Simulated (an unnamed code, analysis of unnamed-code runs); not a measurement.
# K2Se(111): segregation of V_Se, part 2 of 3

Question: does neutral V_Se prefer the (111) surface of K2Se or the inside, and by how much? The same defect is put at one site in each of several layers from the top towards the middle of one slab. Model: a cell of 36 host atoms with 1 Se taken out.

unnamed code; plane-wave PAW DFT, PBE; a slab with vacuum, neutral defects.

So far. Step 2 (The clean slab): On a dense mesh the slab's energy differs by under 1 meV an atom, so the sampling is kept; the layers are compared at one sampling, where most of this error should cancel, which was not tested. Step 3 (Does the supercell reconstruct?): Atoms end at most 0.01 Å from the small cell's positions, so the small cell's structure is at least a local minimum.

### 4. The defect, layer by layer

Level of this step: plane-wave PAW DFT, PBE, periodic cell with vacuum; relaxation of a neutral defect in a slab (unnamed code).

Each layer's defect is relaxed from random displacements, at more than one total moment, because the electrons or holes left behind may pair or not. Layer 1 is shown in full.

The input, layer1_M0.relax/input.yaml:

```yaml
crystal:
  lattice:
    - [10.849722, 0.0, 0.0]
    - [-5.42486, 9.396134, 0.0]
    - [0.0, 0.0, 24.0]
  atoms:
    - { symbol: K, position: [0.1675507, 0.3343689, 0.45218207] }
    - { symbol: K, position: [0.3345063, 0.16787665, 0.63989916] }
    - { symbol: K, position: [0.00093591, 0.00086083, 0.26599717] }
    - { symbol: K, position: [0.33458177, 0.16813477, 0.35974462] }
    - { symbol: K, position: [0.00100242, 0.00117007, 0.54754461] }
    - { symbol: K, position: [0.1680726, 0.33498954, 0.73353194] }
    - { symbol: Se, position: [0.00114614, 0.00137483, 0.68861688] }
    - { symbol: Se, position: [0.16765529, 0.33440317, 0.31104574] }
    - { symbol: Se, position: [0.33439516, 0.16782485, 0.49980707] }
    - { symbol: K, position: [0.16767151, 0.83448843, 0.45209431] }
    - { symbol: K, position: [0.33454406, 0.668306, 0.63975754] }
    - { symbol: K, position: [0.00135965, 0.50125877, 0.26590506] }
    - { symbol: K, position: [0.33431836, 0.66760752, 0.35978611] }
    - { symbol: K, position: [0.00115723, 0.50132899, 0.54746053] }
    - { symbol: K, position: [0.16768192, 0.83473399, 0.73379736] }
    - { symbol: Se, position: [0.00124501, 0.50158969, 0.68847137] }
    - { symbol: Se, position: [0.16763967, 0.83439993, 0.31113809] }
    - { symbol: Se, position: [0.33441206, 0.66803114, 0.49979455] }
    - { symbol: K, position: [0.66798292, 0.33466758, 0.45213922] }
    - { symbol: K, position: [0.83460969, 0.16802876, 0.64002973] }
    - { symbol: K, position: [0.50076997, 0.00094228, 0.26604961] }
    - { symbol: K, position: [0.8341852, 0.1677488, 0.3596725] }
    - { symbol: K, position: [0.50137737, 0.00137664, 0.5475533] }
    - { symbol: K, position: [0.66786813, 0.33496503, 0.73353281] }
    - { symbol: Se, position: [0.5012557, 0.00142412, 0.68859564] }
    - { symbol: Se, position: [0.66784396, 0.33455078, 0.31112401] }
    - { symbol: Se, position: [0.8344702, 0.16801258, 0.49986001] }
    - { symbol: K, position: [0.66773498, 0.83478799, 0.45211119] }
    - { symbol: K, position: [0.83441152, 0.66802065, 0.6397328] }
    - { symbol: K, position: [0.50121116, 0.50112535, 0.26595231] }
    - { symbol: K, position: [0.83438797, 0.66779947, 0.35978156] }
    - { symbol: K, position: [0.50101206, 0.50110532, 0.54733854] }
    - { symbol: K, position: [0.66763207, 0.83437778, 0.73368571] }
    - { symbol: Se, position: [0.66756047, 0.83437706, 0.3111436] }
    - { symbol: Se, position: [0.83433398, 0.6680546, 0.49979128] }
basis:
  ecutwfc: 420
  xc_grid: 2
hamiltonian:
  xc: pbe
kpoints:
  mp_grid: { grid: [2, 2, 1] }
scf:
  occupations: { method: fermi_dirac, width: 0.01 }
  max_iter: 80
output:
  forces: true
relax:
  f_tol: 0.03
  max_steps: 90
  random_displacement: { amplitude: 0.05, seed: 3438 }
```

On the command line:

```
dft run input.yaml --threads 4 --pin off --max-ram 18841MiB --backend cpu --events-out ev --progress --plain --runs-dir out
```

Numbers of over 12 decimals in the logs are rounded to 6 here.

The program printed:

```text
[...]
Crystal: 35 atoms, lattice volume = 2446.691 Å³
Basis set: ecut = 420 eV, 47721 PW (Γ), exchange–correlation on 150×150×324 points (8 copies of the dense FFT grid, shifted against one another)
Bands: 236, of which v1, the nominal top of the filled ones, is band 196 counted from 1 (195 counted from 0)
Symmetry: 1 space group operations
k-points: 4
[...]
SCF iter   1: F=—  HF=-97100.846807 eV  |F-HF|=—  |Δ(HF+E_count)|=         —  Δρ=9.92e-4  dr2=2.55e-1  ethr=1.77e-3  ⟨swp⟩=6.5  Hψ=3940  notcnv=0  defer=77
[...]
SCF iter   6: F=-97100.790165 eV  HF=-97100.790169 eV  |F-HF|=3.95e-6  |Δ(HF+E_count)|=   1.11e-5  Δρ=1.22e-5  dr2=1.22e-5  ethr=5.74e-9  ⟨swp⟩=2.8  Hψ=3072  notcnv=0
SCF 1 converged in 6 iterations: F = -97100.790165 eV  dr2 = 1.22e-5
[...]
relax step   1: F+E_penalty+E_count = -97100.79016484 eV  Δ(F+E_penalty+E_count) = +0.000e0 eV  max|allowed force component| = 2.385e-1 eV/Å  Δτ_max = 0.0000 Å  (6 SCF iters, dr2 threshold 2.25e-5 eV, accepted)
[...]
relax step   2: F+E_penalty+E_count = -97100.92806426 eV  Δ(F+E_penalty+E_count) = -1.379e-1 eV  max|allowed force component| = 1.190e-1 eV/Å  Δτ_max = 0.1029 Å  (6 SCF iters, dr2 threshold 3.56e-6 eV, accepted)
[...]
relax step   4: F+E_penalty+E_count = -97100.98528690 eV  Δ(F+E_penalty+E_count) = -2.458e-3 eV  max|allowed force component| = 7.803e-3 eV/Å  Δτ_max = 0.0300 Å  (7 SCF iters, accepted)
SCF converged after 7 iterations
Free energy (F): -97100.985287 eV
[...]
Internal energy: -97100.985287 eV  (E = F + TS)
E sigma→0 (E₀):  -97100.985287 eV
Fermi energy:    1.924083 eV
[...]
--- Forces (eV/Å), atoms counted from 1 ---
  atom   1  K     -0.00043157     0.00062031    -0.00045542
  atom   2  K     -0.00039176    -0.00202273     0.00030832
  atom   3  K      0.00074818    -0.00063031     0.00075940
  atom   4  K     -0.00042670    -0.00004989     0.00146859
  atom   5  K     -0.00158863     0.00139012     0.00064572
  atom   6  K      0.00031565    -0.00080792     0.00691092
  atom   7  Se     0.00512367    -0.00302722    -0.00120673
  atom   8  Se    -0.00043980    -0.00035613    -0.00194616
  atom   9  Se     0.00096199    -0.00083038    -0.00587356
  atom  10  K     -0.00032504     0.00043619     0.00091857
  atom  11  K     -0.00207960     0.00065395     0.00037174
  atom  12  K      0.00021717     0.00072367     0.00029412
  atom  13  K     -0.00047047     0.00048274     0.00038952
  atom  14  K      0.00026317    -0.00114178     0.00138014
[...]
atom  31  K      0.00041285     0.00022760     0.00161496
  atom  32  K     -0.00013099     0.00067988     0.00104457
  atom  33  K      0.00023225     0.00123076     0.00623328
  atom  34  Se     0.00034547     0.00019122    -0.00144424
  atom  35  Se     0.00107365     0.00001179    -0.00469240
  max |Σ_I F_I| component: 5.39e-5 eV/Å
--- Relaxed structure (4 steps of the walk, 4 accepted, 0 SCFs on fresh bases) ---
  F+E_penalty+E_count = -97100.98528690 eV   max|allowed force component| = 7.803e-3 eV/Å
  atoms:
    - { symbol: K, position: [0.165725, 0.333284, 0.450599] }
    - { symbol: K, position: [0.329679, 0.157938, 0.639647] }
    - { symbol: K, position: [0.001235, 0.000977, 0.264311] }
    - { symbol: K, position: [0.334437, 0.167724, 0.358466] }
    - { symbol: K, position: [0.000147, 0.001896, 0.546549] }
    - { symbol: K, position: [0.152375, 0.326684, 0.741391] }
    - { symbol: Se, position: [0.000769, 0.001406, 0.688437] }
    - { symbol: Se, position: [0.167909, 0.334508, 0.310089] }
    - { symbol: Se, position: [0.334360, 0.167551, 0.499341] }
    - { symbol: K, position: [0.167770, 0.834321, 0.451157] }
    - { symbol: K, position: [0.329658, 0.672682, 0.639667] }
    - { symbol: K, position: [0.001263, 0.501415, 0.264305] }
    - { symbol: K, position: [0.334432, 0.667719, 0.358540] }
    - { symbol: K, position: [0.000163, 0.499178, 0.546543] }
    - { symbol: K, position: [0.167891, 0.834480, 0.739171] }
    - { symbol: Se, position: [0.000795, 0.500302, 0.688520] }
    - { symbol: Se, position: [0.167731, 0.834388, 0.310389] }
    - { symbol: Se, position: [0.334434, 0.667751, 0.499402] }
    - { symbol: K, position: [0.668750, 0.333400, 0.450510] }
    - { symbol: K, position: [0.834525, 0.167780, 0.637942] }
[...]
- { symbol: Se, position: [0.502039, 0.001502, 0.688545] }
    - { symbol: Se, position: [0.667644, 0.334520, 0.309984] }
    - { symbol: Se, position: [0.834427, 0.167778, 0.498161] }
[...]
- { symbol: K, position: [0.844148, 0.672465, 0.639627] }
    - { symbol: K, position: [0.501035, 0.501158, 0.264169] }
    - { symbol: K, position: [0.834368, 0.667752, 0.358438] }
    - { symbol: K, position: [0.501084, 0.500946, 0.540517] }
    - { symbol: K, position: [0.675548, 0.849721, 0.741436] }
    - { symbol: Se, position: [0.667637, 0.834318, 0.310052] }
    - { symbol: Se, position: [0.834503, 0.667733, 0.499300] }
```

Wall time 2.7 min (4 threads of Arm Neoverse V1, shared host); peak memory 8.9 GiB.

The steps of the relaxation:

```
step  energy less that of the first step (eV)  largest force component (eV/Å)
   1                                   0.0000                          0.2385
   2                                  -0.1379                          0.1190
   3                                  -0.1927                          0.0421
   4                                  -0.1951                          0.0078
```

The atoms that moved most (Å, from the sites as typed, ahead of the random displacement, the mean shift of all atoms taken out):

```
atom      dx      dy      dz  length
 K24   0.127  -0.076   0.198   0.247
  K6  -0.126  -0.076   0.195   0.244
 K33   0.001   0.146   0.192   0.241
 K32   0.000   0.000  -0.158   0.158
 K15   0.002  -0.001   0.135   0.135
  K2   0.000  -0.092   0.000   0.092
 K29   0.080   0.044   0.003   0.091
 K11  -0.078   0.043   0.004   0.089
```

Final coordinates:

```xyz
35
Lattice="10.8497 0.0000 0.0000 -5.4249 9.3961 0.0000 0.0000 0.0000 24.0000" Properties=species:S:1:pos:R:3
K    -0.0099    3.1316   10.8144
K     2.7201    1.4840   15.3515
K     0.0081    0.0092    6.3435
K     2.7187    1.5760    8.6032
K    -0.0087    0.0178   13.1172
K    -0.1190    3.0696   17.7934
Se    0.0007    0.0132   16.5225
Se    0.0071    3.1431    7.4421
Se    2.7188    1.5743   11.9842
K    -2.7058    7.8394   10.8278
K    -0.0725    6.3206   15.3520
K    -2.7064    4.7114    6.3433
K     0.0062    6.2740    8.6050
K    -2.7062    4.6903   13.1170
K    -2.7054    7.8409   17.7401
Se   -2.7054    4.7009   16.5245
Se   -2.7066    7.8400    7.4493
Se    0.0061    6.2743   11.9857
K     5.4471    3.1327   10.8122
K     8.1442    1.5765   15.3106
K     5.4274    0.0086    6.3423
K     8.1425    1.5767    8.5864
K     5.4473    0.0190   13.1172
K     5.5577    3.0697   17.7965
Se    5.4388    0.0141   16.5251
Se    5.4290    3.1432    7.4396
Se    8.1431    1.5765   11.9559
K     2.7189    7.8589   10.8139
K     5.5107    6.3186   15.3511
K     2.7174    4.7090    6.3401
K     5.4302    6.2743    8.6025
K     2.7191    4.7070   12.9724
K     2.7199    7.9841   17.7945
Se    2.7176    7.8394    7.4413
Se    5.4318    6.2741   11.9832
```

Neighbours of the ideal centre at the end:

```
atom  distance (Å)
 K11         3.426
 K29         3.429
  K2         3.433
 K33         3.511
  K6         3.515
 K24         3.520
 K32         3.549
Se25         5.421
Se16         5.423
 Se7         5.423
```

All relaxations:

```
layer  depth (Å)  moment (μB)    outcome  structures computed  largest displacement from the input (Å)     time
    1       1.09            0  converged                    4                                     0.25  2.7 min
    1       1.09            2  converged                    6                                     0.77   12 min
    2       5.62            0  converged                    3                                     0.16    2 min
    2       5.62            2  converged                    3                                     0.24  6.1 min
```

The relaxation ends 5.6 meV an atom lower than the displaced start, with a largest force component of 0.0078 eV/Å.

(Part 2 of 3 ends here.)

[Logs are printed without paths, hosts, clocks, repeated set-up lines and the standing remarks that a program may print on its own settings, such as how far it seeks lower states.]

[Hosts, paths, dates, database ids (printed as entryN), source tags and the programs' standing remarks are cut or masked in the printed files.]

[Maps of the electrostatic potential energy from the unnamed code leave out the sawtooth potential of an applied field or a dipole correction, so their vacuum need not be flat.]
